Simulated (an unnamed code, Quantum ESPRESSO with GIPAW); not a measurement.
# Shieldings and field gradients in Al2O3

Aim: the magnetic shielding tensor of every site in Al2O3 and the field gradients at its nuclei.

Main program and level: Quantum ESPRESSO with GIPAW 8.0dev (patched build); DFT, PBEsol, plane-wave PAW (pslibrary 1.0.0 recipes), scalar-relativistic, GIPAW; a patched development version of the program.

## 1. Set-up

The structure is hexagonal, space group P-6m2 (No. 187). The conventional cell has a = 2.884 Å, b = 2.884 Å, c = 9.337 Å, α = 90.00°, β = 90.00°, γ = 120.00°. Al has 6 O at 1.79 to 2.17 Å nearest. Nearest to O lie 3 Al at 1.79 Å. Nearest to O lie 6 Al at 2.17 Å. Farther neighbours and most contacts between anions are not listed.

The cell is a computed entry of the Materials Project; it need not be the form that is stable at ambient conditions.

This structure had its atoms relaxed beforehand (DFT, PBEsol, plane-wave PAW, default files (PAW set soft_2), scalar-relativistic, the unnamed code), starting from the database entry, since shieldings follow bond lengths closely.

## 2. The SCF step

First the ground state. The response equations take the occupied wavefunctions as exact, so conv_thr is set much tighter than for an energy. No empty states are asked for: the response is solved without them. The mesh has a spacing of 0.36 Å⁻¹ at most. The PAW files were made with ld1.x from the pslibrary 1.0.0 recipes, with GIPAW reconstruction switched on.

File scf.in:

```
&control
  calculation = 'scf'
  prefix = 'x'
  outdir = './tmp/'
  pseudo_dir = './'
/
&system
  ibrav = 0
  nat = 5
  ntyp = 2
  ecutwfc = 55
  ecutrho = 330
  nbnd = 12
/
&electrons
  conv_thr = 1.0d-10
  mixing_beta = 0.7
  electron_maxstep = 100
/
ATOMIC_SPECIES
  Al 26.982 Al.pbesol-n-kjpaw_psl.1.0.0-gipaw.UPF
  O 15.999 O.pbesol-n-kjpaw_psl.1.0.0-gipaw.UPF
CELL_PARAMETERS angstrom
  2.88432495 0.00000000 0.00000000
  -1.44216247 2.49789868 0.00000000
  0.00000000 0.00000000 9.33675446
ATOMIC_POSITIONS crystal
  Al -0.00000000 -0.00000000 0.85150042
  Al -0.00000000 -0.00000000 0.14849958
  O 0.33333333 0.66666667 0.77987396
  O 0.66666667 0.33333333 0.00000000
  O 0.33333333 0.66666667 0.22012604
K_POINTS automatic
  7 7 2 0 0 0
```

The run is started by

```
$ mpirun -np 4 pw.x -nk 4 -in scf.in > scf.out
```

The program printed:

```text
using ibrav=0 with symmetry is DISCOURAGED, use correct ibrav instead

     bravais-lattice index     =            0
     lattice parameter (alat)  =       5.4506  a.u.
     unit-cell volume          =     453.9537 (a.u.)^3
     number of atoms/cell      =            5
     number of atomic types    =            2
     number of electrons       =        24.00
     number of Kohn-Sham states=           12
     kinetic-energy cutoff     =      55.0000  Ry
     charge density cutoff     =     330.0000  Ry
     scf convergence threshold =      1.0E-10
     mixing beta               =       0.7000
     number of iterations used =            8  plain     mixing
     Exchange-correlation= SLA-PW-PSX-PSC
                           (   1   4  10   8   0   0   0)
[...]
Al                3.00    26.98200     Al( 1.00)
     O                 6.00    15.99900     O ( 1.00)

     12 Sym. Ops. (no inversion) found
[...]
number of k points=    16
[...]
Dense  grid:    46063 G-vectors     FFT dimensions: (  32,  32, 108)

     Smooth grid:    24965 G-vectors     FFT dimensions: (  25,  25,  90)

     Check: negative core charge=   -0.000002

     Initial potential from superposition of free atoms

     starting charge      23.9956, renormalised to      24.0000
     Starting wfcs are   20 randomized atomic wfcs

     Self-consistent Calculation

     iteration #  1     ecut=    55.00 Ry     beta= 0.70
     Davidson diagonalization with overlap
     ethr =  1.00E-02,  avg # of iterations =  1.1

     total energy              =    -200.24644980 Ry
     estimated scf accuracy    <       1.30225754 Ry

     iteration #  2     ecut=    55.00 Ry     beta= 0.70
     Davidson diagonalization with overlap
     ethr =  5.43E-03,  avg # of iterations =  5.1

     total energy              =    -201.03909018 Ry
     estimated scf accuracy    <       0.55396962 Ry

     iteration #  3     ecut=    55.00 Ry     beta= 0.70
     Davidson diagonalization with overlap
     ethr =  2.31E-03,  avg # of iterations =  2.4

     total energy              =    -201.01330028 Ry
     estimated scf accuracy    <       0.16888144 Ry

[...]
c_bands: 2 eigenvalues not converged on the other pools
[...]
total energy              =    -201.12893239 Ry
[...]
iteration # 27     ecut=    55.00 Ry     beta= 0.70
     Davidson diagonalization with overlap
     ethr =  1.53E-12,  avg # of iterations =  5.8

     total energy              =    -201.12893239 Ry
     estimated scf accuracy    <          2.1E-10 Ry

     iteration # 28     ecut=    55.00 Ry     beta= 0.70
     Davidson diagonalization with overlap
     ethr =  8.66E-13,  avg # of iterations =  2.5

     End of self-consistent calculation
     [one-electron energies left out]

!    total energy              =    -201.12893239 Ry
     total all-electron energy =     -1420.071280 Ry
     estimated scf accuracy    <          5.4E-11 Ry

     The total energy is the sum of the following terms:
     one-electron contribution =    -138.72298659 Ry
     hartree contribution      =      82.58462375 Ry
     xc contribution           =     -27.81632007 Ry
     ewald contribution        =     -22.27150935 Ry
     one-center paw contrib.   =     -94.90274014 Ry

     convergence has been achieved in  28 iterations
[...]
JOB DONE.
```

The job ended after 15 s (4 MPI ranks of AMD EPYC 9R45, shared host; peak memory 0.57 GiB; 57 s of CPU time).

It converged in 28 cycles to an estimated accuracy of 5e-11 Ry, on 16 irreducible k-points.

## 3. GIPAW: job nmr

A uniform field breaks periodicity, so gipaw.x applies it as a wave of small q and takes the limit. It solves for the first-order states, builds the induced current and gets the field at each nucleus by Biot–Savart; the PAW spheres add what the smooth waves miss near the nuclei. pawproj makes the reconstruction use the PAW data sets' own projectors.

File nmr.in:

```
&inputgipaw
  job = 'nmr'
  prefix = 'x'
  tmp_dir = './tmp/'
  restart_mode = 'from_scratch'
  verbosity = 'low'
  q_gipaw = 0.01
  spline_ps = .true.
  conv_threshold = 1.0d-14
  use_nmr_macroscopic_shape = .false.
  pawproj(1) = .true.
  pawproj(2) = .true.
/
```

The run is started by

```
$ mpirun -np 4 gipaw.x -in nmr.in > nmr.out
```

The program printed:

```text
[banner, memory and clock lines left out]
[a note of our patched build left out]

     Parallelizing q-star over 1 images

     IMPORTANT: XC functional enforced from input :
     Exchange-correlation= PBESOL
                           (   1   4  10   8   0   0   0)
     Any further DFT definition will be discarded
     Please, verify this is what you really want

     Check: negative core charge=   -0.000002
[...]
WARNING: some symmetry operations do not permute x, y and z, so the susceptibility and the shape term are
     wrong: all shieldings move alike (in wurtzite BN nosym gave 13 and 6 ppm more at 3 and 6 points an axis).
     Run pw.x with nosym, and raise the mesh until the susceptibility stays

     alpha_pv=     37.4710 eV

     spline_ps is .false., expect some extrapolation errors

     q-space interpolation up to    66.00 Rydberg

     GIPAW job: nmr
     NMR macroscopic correction: no
[...]
Computing the magnetic susceptibility     isolve=0    ethr=  0.1000E-13
     Starting from scratch
     k-point #    1 of    16      pool #  1    cpu time:       0.8
[...]
End of magnetic susceptibility calculation

     f-sum rule (1st term):
           -22.5777          0.0000          0.0000
             0.0000        -22.5777          0.0000
             0.0000         -0.0000        -22.5448

     f-sum rule (2nd term):
            -0.4889          0.0000         -0.0000
             0.0000         -0.4889          0.0000
             0.0000          0.0000         -0.5160

     f-sum rule (should be   -23.0594):
           -23.0666          0.0000         -0.0000
             0.0000        -23.0666          0.0000
             0.0000         -0.0000        -23.0608

[... susceptibilities left out ...]
     Contributions to the NMR chemical shifts: -------------------------------

     Macroscopic shape contribution in ppm:                    0.00
             0.0000          0.0000          0.0000
             0.0000          0.0000          0.0000
             0.0000          0.0000          0.0000

     Core contribution in ppm:

     Atom  1  Al  pos: (  0.000000  0.000000  2.756364)  core sigma:         765.91
     Atom  2  Al  pos: (  0.000000  0.000000  0.480703)  core sigma:         765.91
     Atom  3  O   pos: ( -0.000000  0.577350  2.524505)  core sigma:         270.50
     Atom  4  O   pos: (  0.500000  0.288675  0.000000)  core sigma:         270.50
     Atom  5  O   pos: ( -0.000000  0.577350  0.712563)  core sigma:         270.50

     Bare contribution in ppm:

     Atom  1  Al  pos: (  0.000000  0.000000  2.756364)  bare sigma:         -16.74
[...]
Atom  2  Al  pos: (  0.000000  0.000000  0.480703)  bare sigma:         -16.74
[...]
Atom  3  O   pos: ( -0.000000  0.577350  2.524505)  bare sigma:          53.38
[...]
Atom  4  O   pos: (  0.500000  0.288675  0.000000)  bare sigma:          20.25
[...]
Atom  5  O   pos: ( -0.000000  0.577350  0.712563)  bare sigma:          53.38
[...]
Diamagnetic contribution in ppm:

     Atom  1  Al  pos: (  0.000000  0.000000  2.756364)  dia sigma:           2.24
[...]
Atom  2  Al  pos: (  0.000000  0.000000  0.480703)  dia sigma:           2.24
[...]
Atom  3  O   pos: ( -0.000000  0.577350  2.524505)  dia sigma:          18.13
[...]
Atom  4  O   pos: (  0.500000  0.288675  0.000000)  dia sigma:          17.44
[...]
Atom  5  O   pos: ( -0.000000  0.577350  0.712563)  dia sigma:          18.13
[...]
Paramagnetic contribution in ppm:

     Atom  1  Al  pos: (  0.000000  0.000000  2.756364)  para sigma:        -233.48
[...]
Atom  2  Al  pos: (  0.000000  0.000000  0.480703)  para sigma:        -233.48
[...]
Atom  3  O   pos: ( -0.000000  0.577350  2.524505)  para sigma:          48.46
[...]
Atom  4  O   pos: (  0.500000  0.288675  0.000000)  para sigma:         -14.75
[...]
Atom  5  O   pos: ( -0.000000  0.577350  0.712563)  para sigma:          48.46
[...]
Paramagnetic US occ-occ contribution in ppm:

     Atom  1  Al  pos: (  0.000000  0.000000  2.756364)  para_oo sigma:          -1.13
[...]
Atom  2  Al  pos: (  0.000000  0.000000  0.480703)  para_oo sigma:          -1.13
[...]
Atom  3  O   pos: ( -0.000000  0.577350  2.524505)  para_oo sigma:          -1.01
[...]
Atom  4  O   pos: (  0.500000  0.288675  0.000000)  para_oo sigma:          -0.64
[...]
Atom  5  O   pos: ( -0.000000  0.577350  0.712563)  para_oo sigma:          -1.01
[...]
Paramagnetic US L_R Q_R contribution in ppm:

     Atom  1  Al  pos: (  0.000000  0.000000  2.756364)  para_lq sigma:          -1.11
[...]
Atom  2  Al  pos: (  0.000000  0.000000  0.480703)  para_lq sigma:          -1.11
[...]
Atom  3  O   pos: ( -0.000000  0.577350  2.524505)  para_lq sigma:        -204.40
[...]
Atom  4  O   pos: (  0.500000  0.288675  0.000000)  para_lq sigma:        -215.17
[...]
Atom  5  O   pos: ( -0.000000  0.577350  0.712563)  para_lq sigma:        -204.40
[...]
Total NMR chemical shifts in ppm: ---------------------------------------
     (adopting the Simpson convention for anisotropy and asymmetry)-----------

     Atom  1  Al  pos: (  0.000000  0.000000  2.756364)  Total sigma:         515.69
           533.7628          0.0000         -0.0000
             0.0000        533.7628          0.0000
            -0.0000          0.0000        479.5295

     Al      1    anisotropy:    -54.23    eta:    0.0000
[...]
Atom  2  Al  pos: (  0.000000  0.000000  0.480703)  Total sigma:         515.69
[... its tensor is left out ...]
     Atom  3  O   pos: ( -0.000000  0.577350  2.524505)  Total sigma:         185.07
           188.5106          0.0000          0.0000
             0.0000        188.5106         -0.0000
             0.0000         -0.0000        178.1785

     O       3    anisotropy:    -10.33    eta:    0.0000
[...]
Atom  4  O   pos: (  0.500000  0.288675  0.000000)  Total sigma:          77.62
            87.3268          0.0000          0.0000
             0.0000         87.3268         -0.0000
            -0.0000          0.0000         58.2121

     O       4    anisotropy:    -29.11    eta:    0.0000
[...]
Atom  5  O   pos: ( -0.000000  0.577350  0.712563)  Total sigma:         185.07
[... its tensor is left out ...]
```

It took 45 s on 4 MPI ranks; peak memory 0.35 GiB.

The f-sum rule is met to 0.0072 of 23.1 (0.03 %). Converged shieldings require that this miss be small, but a small miss does not prove them. gipaw.x warns that with these symmetry operations the susceptibility and the shape term are unreliable; the other terms are not touched.

From the symmetric part of each tensor, with principal values σ11 ≤ σ22 ≤ σ33: σ_iso is their mean, the span is σ33 − σ11 and the skew 3(σ_iso − σ22)/span. (gipaw.x prints an anisotropy in another convention.)

| site | atom no. | atoms in cell | σ_iso (ppm) | span (ppm) | skew |
| --- | --- | --- | --- | --- | --- |
| Al | 1 | 2 | 515.7 | 54.2 | -1.00 |
| O(1) | 3 | 2 | 185.1 | 10.3 | -1.00 |
| O(2) | 4 | 1 | 77.6 | 29.1 | -1.00 |

The macroscopic shape term is switched off. For a spherical sample the valence susceptibility of this run would add about 5 ppm to every site, a rough estimate, since the susceptibility converges slowly and lacks part of the PAW terms, above all in hexagonal and trigonal cells. Differences within the crystal don't depend on it, but shieldings of different compounds can't be compared to better than a few ppm without it.

An axis of order three or more runs through Al, O(1) and O(2), so two principal values coincide and the skew is ±1. In this run the largest span is that of Al (site symmetry 3m), with principal values 479.5, 533.8 and 533.8 ppm.

How the isotropic values are made up (ppm). The core part is that of the free atom's core; bare is the current of the smooth valence states; the last two are what the PAW spheres add to the diamagnetic and the paramagnetic current:

| site | core | bare | reconstruction, dia | reconstruction, para |
| --- | --- | --- | --- | --- |
| Al | 765.9 | -16.7 | 2.2 | -235.7 |
| O(1) | 270.5 | 53.4 | 18.1 | -157.0 |
| O(2) | 270.5 | 20.2 | 17.4 | -230.6 |

(Part 1 of 2 ends here.)

[Banner, clock, file and message-heading lines were taken out of the pw.x and gipaw.x logs.]

[Logs are printed without paths, hosts, clocks, repeated set-up lines and the standing remarks that a program may print on its own settings, such as how far it seeks lower states.]

[Hosts, paths, dates, database ids (printed as entryN), source tags and the programs' standing remarks are cut or masked in the printed files.]

[Where no reference line passes its bar on scatter, no shift is given, so a measured shift of this compound may stand uncompared.]
